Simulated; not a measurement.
## EuSnP: parallel and opposed starts

Wanted: the moments of EuSnP and the energy of each order that was tried.

Calculated with an electronic-structure code; PBE with U = 6 eV on Eu f; plane-wave spin-polarised DFT, collinear, PAW, self-consistent single point; PAW set soft_1.

### 1. The structure

Symmetry: P4/nmm, No. 129, tetragonal system. The conventional cell has a = 4.278 Å, b = 4.278 Å, c = 8.762 Å, α = 90.00°, β = 90.00°, γ = 90.00°. Eu has 5 P at 2.96 to 3.03 Å nearest. Nearest to Sn lie 1 P at 2.45 Å. Nearest to P lie 1 Sn at 2.45 Å and 5 Eu at 2.96 to 3.03 Å. Farther neighbours are not listed.

### 2. Order 1, typed as ferro ++

The first start has every moment pointing the same way.

input.yaml reads:

```yaml
crystal:
  lattice:
    - [4.2783, 0.0, 0.0]
    - [0.0, 4.2783, 0.0]
    - [0.0, 0.0, 8.762]
  atoms:
    - { symbol: Eu, position: [0.5, 0.0, 0.83066], spin: 7.0 }
    - { symbol: Eu, position: [0.0, 0.5, 0.16934], spin: 7.0 }
    - { symbol: Sn, position: [0.5, 0.0, 0.44808] }
    - { symbol: Sn, position: [0.0, 0.5, 0.55192] }
    - { symbol: P, position: [0.5, 0.0, 0.1681] }
    - { symbol: P, position: [0.0, 0.5, 0.8319] }
magnetization:
  spin_polarized: true
kpoints:
  mp_grid: { grid: [8, 8, 4] }
hamiltonian:
  xc: pbe
  hubbard:
    sites: [{ species: Eu, l: f, u_eff: 6.0 }]
    projectors: ortho-atomic
  pseudopotentials: { kind: paw, paw: { folder: soft_1 } }
scf:
  occupations: { method: fermi_dirac, width: 0.05 }
  lower_state_search: "off"
checkpoint:
  write: ground.run
  compress: false
  write_wavefunctions: false
  write_every: 100000
```

Command:

```console
$ dft run input.yaml --threads 4 --pin off --max-ram 15360MiB --backend cpu --events-out ev --progress --plain --runs-dir out
```

Numbers of over 12 decimals in the logs are rounded to 6 here.

The log of the run:

```text
Engine: dft, x86_64-unknown-linux-gnu
Pseudopotentials: kind: paw
Pseudopotential: Eu, paw, valence charge 17, recommended cutoff 420 eV (normal), soft_1/Eu.paw
Pseudopotential: Sn, paw, valence charge 14, recommended cutoff 420 eV (normal), soft_1/Sn.paw
Pseudopotential: P, paw, valence charge 5, recommended cutoff 420 eV (normal), soft_1/P.paw
Functional definition: PBE
  parameter kappa = 0.804
  parameter beta = 0.066725
  exchange = pbe_x(kappa = kappa, mu = beta*pi^2/3)
  correlation = pbe_c(beta = beta)
Crystal: 6 atoms, lattice volume = 160.378 Å³
Basis set: ecut = 420 eV, 3117 PW (Γ)
Bands: 52, of which v1, the nominal top of the filled ones, is band 36 counted from 1 (35 counted from 0)
Symmetry: 16 space group operations
Space group: P4/nmm (ITA 129), of the structure as read, at distance tolerance 5.4e-5 Å
Magnetic group: BNS 129.411 (UNI 1071), of the structure as read, at distance tolerance 5.4e-5 Å
k-points: 45 of 256
Non-local potential: Eu, projectors of the file, l = 0: 3, l = 1: 2, l = 2: 2, l = 3: 3
Non-local potential: Sn, projectors of the file, l = 0: 2, l = 1: 2, l = 2: 2, l = 3: 1
Non-local potential: P, projectors of the file, l = 0: 2, l = 1: 2, l = 2: 1
PAW form: soft (Blöchl's): semilocal exchange-correlation on the pseudo side does not see the compensation charge
PAW one-centre angular grid: Eu, 590 points (default); XC on 64 Gauss nodes
PAW one-centre angular grid: Sn, 590 points (default); XC on 64 Gauss nodes
PAW one-centre angular grid: P, 110 points (default); XC on 64 Gauss nodes
Initial density: superposition of atomic densities (chi_scale 0.1, normalization cell)
Starting moments: Σ|m| = 14 μB on 2 of 6 sites
Initial wavefunctions: pseudopotential atomic-orbital guess
Functional: x = pbe(κ = 0.804, μ = 0.219515), c = pbe(β = 0.066725)
SCF iter   1: F=—  HF=-31095.390688 eV  |F-HF|=—  |Δ(HF+E_count)|=         —  Δρ=2.06e-1 (↑2.06e-1 ↓1.53e-1)  dr2=1.38e1  dr2_m=4.68e1  M=14.369 μB ∫|m|=14.873 μB  β_m=1.00  ethr=3.10e-3  ⟨swp⟩=7.8  Hψ=21184  notcnv=0  defer=2
preconditioner: auto → Kerker (q_TF=auto, 2.387 Å⁻¹)  [metal: Δε(μ)=0.064 eV  Ē_g=15.255 eV  σ=0.050 eV  W_gap=0.31  n_scr=38 (ndim 8)  ℏωp=24.2 eV  f_vac=0.000  D(μ)=1.65/eV (n_scr^D=2)]
spin=Collinear: Kerker preconditioning applied to the charge; magnetization (m = ρ↑ − ρ↓) channel mixes plain (no charge-response kernel on spin).
SCF iter   2: F=—  HF=-31081.452695 eV  |F-HF|=—  |Δ(HF+E_count)|=    1.39e1  Δρ=3.83e-2 (↑3.83e-2 ↓1.84e-2)  dr2=6.47e0  dr2_m=8.75e-1  M=14.062 μB ∫|m|=14.537 μB  β_m=1.00  ethr=3.10e-3  ⟨swp⟩=4.2  Hψ=12282  notcnv=0  defer=451
SCF iter   3: F=—  HF=-31086.955619 eV  |F-HF|=—  |Δ(HF+E_count)|=    5.50e0  Δρ=7.16e-3 (↑7.16e-3 ↓6.39e-3)  dr2=1.63e0  dr2_m=4.31e-3  M=13.973 μB ∫|m|=14.383 μB  β_m=1.00  ethr=3.10e-3  ⟨swp⟩=4.6  Hψ=12329  notcnv=0  defer=446
SCF iter   4: F=—  HF=-31091.215699 eV  |F-HF|=—  |Δ(HF+E_count)|=    4.26e0  Δρ=6.97e-3 (↑6.97e-3 ↓4.23e-3)  dr2=1.57e-1  dr2_m=1.49e-2  M=13.912 μB ∫|m|=14.323 μB  β_m=0.30  ethr=2.27e-3  ⟨swp⟩=4.6  Hψ=10739  notcnv=0  defer=436
SCF iter   5: F=—  HF=-31095.393740 eV  |F-HF|=—  |Δ(HF+E_count)|=    4.18e0  Δρ=4.94e-3 (↑4.83e-3 ↓4.94e-3)  dr2=2.15e-1  dr2_m=6.85e-3  M=13.945 μB ∫|m|=14.330 μB  β_m=1.00  ethr=2.18e-4  ⟨swp⟩=3.7  Hψ=9589  notcnv=0  defer=428
SCF iter   6: F=—  HF=-31096.660822 eV  |F-HF|=—  |Δ(HF+E_count)|=    1.27e0  Δρ=7.18e-3 (↑7.18e-3 ↓1.58e-3)  dr2=7.74e-2  dr2_m=2.38e-2  M=13.846 μB ∫|m|=14.248 μB  β_m=0.30  ethr=2.18e-4  ⟨swp⟩=5.2  Hψ=10978  notcnv=0  defer=436
SCF iter   7: F=—  HF=-31097.333926 eV  |F-HF|=—  |Δ(HF+E_count)|=   6.73e-1  Δρ=2.21e-3 (↑1.27e-3 ↓2.21e-3)  dr2=1.81e-2  dr2_m=9.35e-4  M=13.901 μB ∫|m|=14.290 μB  β_m=1.00  ethr=1.08e-4  ⟨swp⟩=4.0  Hψ=9161  notcnv=0  defer=423
SCF iter   8: F=—  HF=-31097.658417 eV  |F-HF|=—  |Δ(HF+E_count)|=   3.24e-1  Δρ=1.89e-3 (↑1.89e-3 ↓6.89e-4)  dr2=3.69e-3  dr2_m=2.19e-3  M=13.875 μB ∫|m|=14.273 μB  β_m=0.30  ethr=2.52e-5  ⟨swp⟩=2.9  Hψ=9309  notcnv=0  defer=420
SCF iter   9: F=—  HF=-31097.773697 eV  |F-HF|=—  |Δ(HF+E_count)|=   1.15e-1  Δρ=8.53e-4 (↑6.19e-4 ↓8.53e-4)  dr2=2.29e-3  dr2_m=1.88e-4  M=13.889 μB ∫|m|=14.286 μB  β_m=1.00  ethr=5.13e-6  ⟨swp⟩=2.4  Hψ=9003  notcnv=0  defer=419
SCF iter  10: F=—  HF=-31097.838447 eV  |F-HF|=—  |Δ(HF+E_count)|=   6.47e-2  Δρ=7.24e-4 (↑7.24e-4 ↓3.55e-4)  dr2=1.78e-3  dr2_m=8.27e-5  M=13.890 μB ∫|m|=14.290 μB  β_m=1.00  ethr=3.19e-6  ⟨swp⟩=2.0  Hψ=6667  notcnv=0  defer=419
SCF iter  11: F=—  HF=-31097.865784 eV  |F-HF|=—  |Δ(HF+E_count)|=   2.73e-2  Δρ=1.79e-4 (↑1.39e-4 ↓1.79e-4)  dr2=1.45e-4  dr2_m=6.59e-6  M=13.885 μB ∫|m|=14.288 μB  β_m=1.00  ethr=2.47e-6  ⟨swp⟩=2.1  Hψ=7957  notcnv=0  defer=419
SCF iter  12: F=—  HF=-31097.878651 eV  |F-HF|=—  |Δ(HF+E_count)|=   1.29e-2  Δρ=2.10e-4 (↑2.10e-4 ↓6.87e-5)  dr2=2.56e-5  dr2_m=2.76e-5  M=13.884 μB ∫|m|=14.287 μB  β_m=0.30  ethr=2.02e-7  ⟨swp⟩=2.0  Hψ=7883  notcnv=0  defer=419
Mixer restart at iter 12: flushing history
spin-set hold released at iteration 12 (site moments contracting): the magnetisation degrees of freedom join the quasi-Newton model from the next iteration; the mixer history was flushed
SCF iter  13: F=—  HF=-31097.884952 eV  |F-HF|=—  |Δ(HF+E_count)|=   6.30e-3  Δρ=1.01e-4 (↑7.87e-5 ↓1.01e-4)  dr2=6.86e-6  dr2_m=1.12e-5  M=13.885 μB ∫|m|=14.288 μB  β_m=0.65  ethr=3.56e-8  ⟨swp⟩=2.5  Hψ=7958  notcnv=0  defer=419
SCF iter  14: F=—  HF=-31097.891600 eV  |F-HF|=—  |Δ(HF+E_count)|=   6.65e-3  Δρ=5.88e-4 (↑5.88e-4 ↓5.77e-5)  dr2=4.20e-4  dr2_m=1.47e-4  M=13.881 μB ∫|m|=14.284 μB  β_m=0.49  ethr=9.53e-9  ⟨swp⟩=3.1  Hψ=11616  notcnv=0  defer=419
SCF iter  15: F=—  HF=-31097.891420 eV  |F-HF|=—  |Δ(HF+E_count)|=   1.80e-4  Δρ=1.27e-4 (↑1.27e-4 ↓5.73e-5)  dr2=7.90e-6  dr2_m=1.24e-5  M=13.884 μB ∫|m|=14.287 μB  β_m=0.74  ethr=9.53e-9  ⟨swp⟩=3.2  Hψ=9680  notcnv=0  defer=419
SCF iter  16: F=—  HF=-31097.891424 eV  |F-HF|=—  |Δ(HF+E_count)|=   4.49e-6  Δρ=5.12e-5 (↑5.12e-5 ↓1.39e-5)  dr2=2.68e-6  dr2_m=1.48e-6  M=13.884 μB ∫|m|=14.287 μB  β_m=0.87  ethr=9.53e-9  ⟨swp⟩=2.4  Hψ=6321  notcnv=0  defer=419
SCF iter  17: F=-31097.891424 eV  HF=-31097.891424 eV  |F-HF|=4.65e-9  |Δ(HF+E_count)|=   3.39e-7  Δρ=2.76e-6 (↑2.76e-6 ↓2.49e-6)  dr2=7.85e-8  dr2_m=2.98e-9  M=13.884 μB ∫|m|=14.287 μB  ethr=1.39e-10  ⟨swp⟩=20.3  Hψ=30415  notcnv=0
SCF 1 converged in 17 iterations: F = -31097.891424 eV  dr2 = 7.85e-8
  greatest PAW one-centre occupation: 1.000 electrons in one spin orbital (limit 2), on the Eu atom at site 1 (counted from 0), in its partial waves of l = 0
SCF converged after 17 iterations
Magnetization: 13.8840 μB (42.9420 up, 29.0580 down)
Absolute magnetization: 14.2885 μB (∫|ρ↑−ρ↓|, with the PAW one-centre terms)
Spin contamination: 0.1344 ħ² per cell (⟨S²⟩ above its minimum at these occupations)
Per-site moments (μB) at R_I (Å): [(6.837188, 1.219618), (6.837188, 1.219618), (-0.00432276, 1.0119387135), (-0.00432276, 1.0119387135), (-0.067300, 1.0119387135), (-0.067300, 1.0119387135)]
Free energy (F): -31097.891424 eV
Harris-Foulkes:  -31097.891424 eV  (|F-HF|=4.65e-9)
Internal energy: -31097.878037 eV  (E = F + TS)
E sigma→0 (E₀):  -31097.884730 eV
Entropy (-TS):   -0.013387 eV (-2.231 meV/atom)
Fermi energy:    9.759903 eV
--- Per-component energies (eV) ---
  E_band       = -209.975581
  E_kinetic    = 1059.588307
  E_local      = -6740.066320  (includes V_loc(G=0)·N_el)
  E_nonlocal   = 1713.996230
  E_hartree    = 2894.017861
  E_xc         = -691.185958
  E_vxc        = -625.468953  (∫ρ·V_xc dr)
  E_hubbard    = 0.481173  (on-site DFT+U / exact-exchange correction)
  E_vhub       = -40.688677  (the Hubbard potential's part of the band-sum identity)
  E_paw        = -22792.186853  (= ΣΔE_a)
  E_vpaw       = -1365.381732  (= ΣTr[D̂ρ^β])
  E_aug_tail   = 0.000590  (compensation charges beyond the density's cutoff)
  E_ewald      = -6542.523067
  E_smearing   = -0.013387  (= −TS)
  E_closure    = 0.000000  (closes the sum)
  Σ components = -31097.891424   (vs F -31097.891424, Δ=0.00e0)
Occupation matrices written to <dir>
```

It took 11 s on 4 threads of AMD EPYC 9R45, shared host; peak memory 1 GiB.

In the SCF lines HF is the Harris–Foulkes energy and dr2 the Hartree energy of the density residual, in eV; the loop may stop once dr2 is under the threshold and the program's other checks hold. Hψ counts applications of the Hamiltonian.

Site moment by atom:

```
atom  site moment (μB)
 Eu1              6.84
 Eu2              6.84
 Sn3              0.00
 Sn4              0.00
  P5             -0.07
  P6             -0.07
```

The run ends ferromagnetic, with moments up to 6.84 μB.

### 3. Start 2: antiferro q=(0,1/2,0) +−+−

Wavevectors q are in fractions of the reciprocal vectors of the first cell as typed.

Opposed moments come next; the k mesh has the same density, so that energies compare.

This order needs a doubled cell of 12 atoms.

input.yaml, the sections that differ from step 2:

```yaml
crystal:
  lattice:
    - [4.2783, 0.0, 0.0]
    - [0.0, 8.5566, 0.0]
    - [0.0, 0.0, 8.762]
  atoms:
    - { symbol: Eu, position: [0.5, 0.0, 0.83066], spin: 7.0 }
    - { symbol: Eu, position: [0.5, 0.5, 0.83066], spin: -7.0 }
    - { symbol: Eu, position: [0.0, 0.25, 0.16934], spin: 7.0 }
    - { symbol: Eu, position: [0.0, 0.75, 0.16934], spin: -7.0 }
    - { symbol: Sn, position: [0.5, 0.0, 0.44808] }
    - { symbol: Sn, position: [0.5, 0.5, 0.44808] }
    - { symbol: Sn, position: [0.0, 0.25, 0.55192] }
    - { symbol: Sn, position: [0.0, 0.75, 0.55192] }
    - { symbol: P, position: [0.5, 0.0, 0.1681] }
    - { symbol: P, position: [0.5, 0.5, 0.1681] }
    - { symbol: P, position: [0.0, 0.25, 0.8319] }
    - { symbol: P, position: [0.0, 0.75, 0.8319] }
kpoints:
  mp_grid: { grid: [8, 4, 4] }
# magnetization, hamiltonian, scf, checkpoint: as in step 2
```

The log of the run:

```text
[...]
Crystal: 12 atoms, lattice volume = 320.757 Å³
Basis set: ecut = 420 eV, 6271 PW (Γ)
Bands: 104, of which v1, the nominal top of the filled ones, is band 72 counted from 1 (71 counted from 0)
Symmetry: 4 space group operations
[...]
k-points: 50 of 128
[...]
Starting moments: Σ|m| = 28 μB on 4 of 12 sites
Starting magnetic order: antiferromagnet; a translation exchanges its spin sublattices: spin-degenerate at every k-point
[...]
SCF iter   1: F=—  HF=-62190.990756 eV  |F-HF|=—  |Δ(HF+E_count)|=         —  Δρ=1.81e-1 (↑1.81e-1 ↓1.81e-1)  dr2=2.65e1  dr2_m=9.37e1  M=0.000 μB ∫|m|=29.568 μB  β_m=1.00  ethr=3.10e-3  ⟨swp⟩=6.7  Hψ=24943  notcnv=0  defer=96
[...]
SCF iter  18: F=-62195.778092 eV  HF=-62195.778092 eV  |F-HF|=3.63e-8  |Δ(HF+E_count)|=   5.48e-8  Δρ=1.24e-6 (↑1.24e-6 ↓1.24e-6)  dr2=8.31e-8  dr2_m=2.38e-10  M=0.000 μB ∫|m|=28.468 μB  ethr=6.94e-11  ⟨swp⟩=3.0  Hψ=12210  notcnv=0
SCF 1 converged in 18 iterations: F = -62195.778092 eV  dr2 = 8.31e-8
[...]
SCF converged after 18 iterations
Magnetization: 0.0000 μB (72.0000 up, 72.0000 down)
Absolute magnetization: 28.4717 μB (∫|ρ↑−ρ↓|, with the PAW one-centre terms)
[...]
Per-site moments (μB) at R_I (Å): [(6.846061, 1.219618), (-6.846061, 1.219618), (6.846061, 1.219618), (-6.846061, 1.219618), (-0.00516487, 1.0119387135), (0.00516487, 1.0119387135), (-0.00516487, 1.0119387135), (0.00516487, 1.0119387135), (-0.012948, 1.0119387135), (0.012948, 1.0119387135), (-0.012948, 1.0119387135), (0.012948, 1.0119387135)]
Free energy (F): -62195.778092 eV
[...]
Internal energy: -62195.747952 eV  (E = F + TS)
E sigma→0 (E₀):  -62195.763022 eV
Entropy (-TS):   -0.030140 eV (-2.512 meV/atom)
Fermi energy:    9.759836 eV
[...]
Occupation matrices written to <dir>
```

Elapsed: 20 s, on 4 threads; peak memory 2.9 GiB; 78 s of CPU time.

Site moment by atom:

```
atom  site moment (μB)
 Eu1              6.85
 Eu2             -6.85
 Eu3              6.85
 Eu4             -6.85
 Sn5             -0.01
 Sn6              0.01
 Sn7             -0.01
 Sn8              0.01
  P9             -0.01
 P10              0.01
 P11             -0.01
 P12              0.01
```

The run ends antiferromagnetic, with moments up to 6.85 μB, 0.396 meV an atom above the first run in free energy.

### 4. Run 3 (antiferro +−)

The density is converged from the given moments; the state reached depends on that start.

input.yaml, the sections that differ from step 3:

```yaml
crystal:
  lattice:
    - [4.2783, 0.0, 0.0]
    - [0.0, 4.2783, 0.0]
    - [0.0, 0.0, 8.762]
  atoms:
    - { symbol: Eu, position: [0.5, 0.0, 0.83066], spin: 7.0 }
    - { symbol: Eu, position: [0.0, 0.5, 0.16934], spin: -7.0 }
    - { symbol: Sn, position: [0.5, 0.0, 0.44808] }
    - { symbol: Sn, position: [0.0, 0.5, 0.55192] }
    - { symbol: P, position: [0.5, 0.0, 0.1681] }
    - { symbol: P, position: [0.0, 0.5, 0.8319] }
kpoints:
  mp_grid: { grid: [8, 8, 4] }
# magnetization, hamiltonian, scf, checkpoint: as in step 3
```

The log of the run:

```text
[...]
Crystal: 6 atoms, lattice volume = 160.378 Å³
Basis set: ecut = 420 eV, 3117 PW (Γ)
Bands: 52, of which v1, the nominal top of the filled ones, is band 36 counted from 1 (35 counted from 0)
Symmetry: 8 space group operations
[...]
k-points: 45 of 256 (time reversal used)
[...]
Starting moments: Σ|m| = 14 μB on 2 of 6 sites
[...]
Per-site moments (μB) at R_I (Å): [(6.836486, 1.219618), (-6.836486, 1.219618), (-0.00473847, 1.0119387135), (0.00473847, 1.0119387135), (0.041961, 1.0119387135), (-0.041961, 1.0119387135)]
Free energy (F): -31097.883077 eV
[...]
Internal energy: -31097.868415 eV  (E = F + TS)
E sigma→0 (E₀):  -31097.875746 eV
Entropy (-TS):   -0.014662 eV (-2.444 meV/atom)
Fermi energy:    9.762009 eV
[...]
Occupation matrices written to <dir>
[key lines of the parts left out:]
SCF converged after 18 iterations
Magnetization: 0.0000 μB (36.0000 up, 36.0000 down)
```

Wall time 16 s (4 threads); peak memory 0.97 GiB.

Site moment by atom:

```
atom  site moment (μB)
 Eu1              6.84
 Eu2             -6.84
 Sn3              0.00
 Sn4              0.00
  P5              0.04
  P6             -0.04
```

The run ends antiferromagnetic, with moments up to 6.84 μB, 1.39 meV an atom above the first run in free energy.

### 5. Run 4 (antiferro q=(1/2,1/2,0) +−+−)

A self-consistent run from these starting moments shows which magnetic state they lead to.

This order needs a doubled cell of 12 atoms.

input.yaml, the sections that differ from step 4:

```yaml
crystal:
  lattice:
    - [8.5566, 0.0, 0.0]
    - [4.2783, 4.2783, 0.0]
    - [0.0, 0.0, 8.762]
  atoms:
    - { symbol: Eu, position: [0.25, 0.0, 0.83066], spin: 7.0 }
    - { symbol: Eu, position: [0.75, 0.0, 0.83066], spin: -7.0 }
    - { symbol: Eu, position: [0.75, 0.5, 0.16934], spin: 7.0 }
    - { symbol: Eu, position: [0.25, 0.5, 0.16934], spin: -7.0 }
    - { symbol: Sn, position: [0.25, 0.0, 0.44808] }
    - { symbol: Sn, position: [0.75, 0.0, 0.44808] }
    - { symbol: Sn, position: [0.75, 0.5, 0.55192] }
    - { symbol: Sn, position: [0.25, 0.5, 0.55192] }
    - { symbol: P, position: [0.25, 0.0, 0.1681] }
    - { symbol: P, position: [0.75, 0.0, 0.1681] }
    - { symbol: P, position: [0.75, 0.5, 0.8319] }
    - { symbol: P, position: [0.25, 0.5, 0.8319] }
kpoints:
  mp_grid: { grid: [4, 8, 4] }
# magnetization, hamiltonian, scf, checkpoint: as in step 4
```

The log of the run:

```text
[...]
Crystal: 12 atoms, lattice volume = 320.757 Å³
Basis set: ecut = 420 eV, 6265 PW (Γ)
Bands: 104, of which v1, the nominal top of the filled ones, is band 72 counted from 1 (71 counted from 0)
[... 1 set-up line as in the run before ...]
[...]
k-points: 39 of 128
[...]
Starting moments: Σ|m| = 28 μB on 4 of 12 sites
[...]
Free energy (F): -62195.760319 eV
[...]
Internal energy: -62195.731697 eV  (E = F + TS)
E sigma→0 (E₀):  -62195.746008 eV
Entropy (-TS):   -0.028622 eV (-2.385 meV/atom)
Fermi energy:    9.764926 eV
[...]
Occupation matrices written to <dir>
[key lines of the parts left out:]
SCF converged after 18 iterations
Magnetization: 0.0000 μB (72.0000 up, 72.0000 down)
```

It took 17 s on 4 threads; peak memory 2.5 GiB; 67 s of CPU time.

The run ends antiferromagnetic, with moments up to 6.84 μB, 1.88 meV an atom above the first run in free energy.

### 6. The states side by side

Lowest of the starts tried; no proof of the ground state. Ranking, by row:

```
                 typed order        final state  order kept  energy over the lowest (meV an atom)  energy (meV a magnetic atom)  largest moment (μB)  net moment (μB a cell)  atoms
                    ferro ++      ferromagnetic         yes                                     0                             0                6.837                   13.88      6
  antiferro q=(0,1/2,0) +-+-  antiferromagnetic         yes                                 0.396                         1.189                6.846                       0     12
                antiferro +-  antiferromagnetic         yes                                 1.391                         4.174                6.836                       0      6
antiferro q=(1/2,1/2,0) +-+-  antiferromagnetic         yes                                 1.877                         5.632                6.837                       0     12
```

### 7. Against a Heisenberg model

Couplings from a run on the lowest state (constrained moments), the nearest shells, then any above a tenth of the largest J:

```
 pair  distance (Å)  mean J (meV)  range within the shell (meV)
Eu–Eu          4.24         0.650                             0
Eu–Eu          4.28         0.529                             0
Eu–Eu          6.05        -0.423                             0
Eu–Eu          6.54        0.0531                             0
Eu–Eu          7.39       -0.0306                             0
Eu–Eu          8.56      -0.00305                             0
Eu–Eu          8.76       -0.0819                             0
Eu–Eu          8.91       -0.0510                             0
```

With E = −Σ J e·e over ordered pairs, summed pair by pair out to 10.77 Å, the orders cost (meV a magnetic atom):

```
                 typed order  self-consistent  from the couplings
                    ferro ++              0.0                 0.0
  antiferro q=(0,1/2,0) +-+-              1.2                 1.1
                antiferro +-              4.2                 4.0
antiferro q=(1/2,1/2,0) +-+-              5.6                 6.0
```

### 8. Outcome

| Property | Result |
| --- | --- |
| lowest state found | ferromagnetic (typed ferro ++) |
| largest site moment in that state | 6.84 μB |
| net moment a cell in that state | 13.9 μB |
| next state | antiferromagnetic, 1.19 meV a magnetic atom higher |

What this shows: Of the runs that finished, the ferromagnetic state from the start «ferro ++» lies lowest, with moments up to 6.84 μB, 1.2 meV a magnetic atom below the next, an antiferromagnetic state. The two lowest states lie so close that the mesh, the functional or spin–orbit coupling could swap them. The moments on Eu change by no more than 1 % between the orders, so they keep their size. A coupling run on the lowest state with moments reads a negative rotation (-0.84 meV a cell at q = (0.00, 0.25, 0.25) of its cell, a point of a coarse mesh), so another order, collinear or not, may lie lower; for orders in the ranking the self-consistent energies outweigh this reading. The couplings rank the orders as the self-consistent runs do; the largest miss is 0.357 meV, on an order at 5.63 meV. These are free energies at a smearing of 0.05 eV; extrapolated to zero width the step to the next state is 1.61 meV a magnetic atom.

To bear in mind: Only free energies at a smearing of 0.05 eV are compared; with states at the Fermi level the differences shift at zero width. Only 4 distinct end states were reached, which is no proof of the ground state: further patterns and wavevectors are not in the ranking. The cell is a database entry; whether it is the phase that this substance takes at low temperature was not checked, so the results belong to this structure alone. The program's own search for lower states was off in the run that this rests on. The 4f shell is half filled, so it carries no orbital moment to first order.

[Logs and program files are shortened in this print: banners, set-up blocks, solver, clock and traceback lines can be left out without a mark of their own.]

[Logs are printed without paths, hosts, clocks, repeated set-up lines and the standing remarks that a program may print on its own settings, such as how far it seeks lower states.]

[Hosts, paths, dates, database ids (printed as entryN), source tags and the programs' standing remarks are cut or masked in the printed files.]

[Where a cell is said to come from a database of computed structures, the database is the Materials Project.]
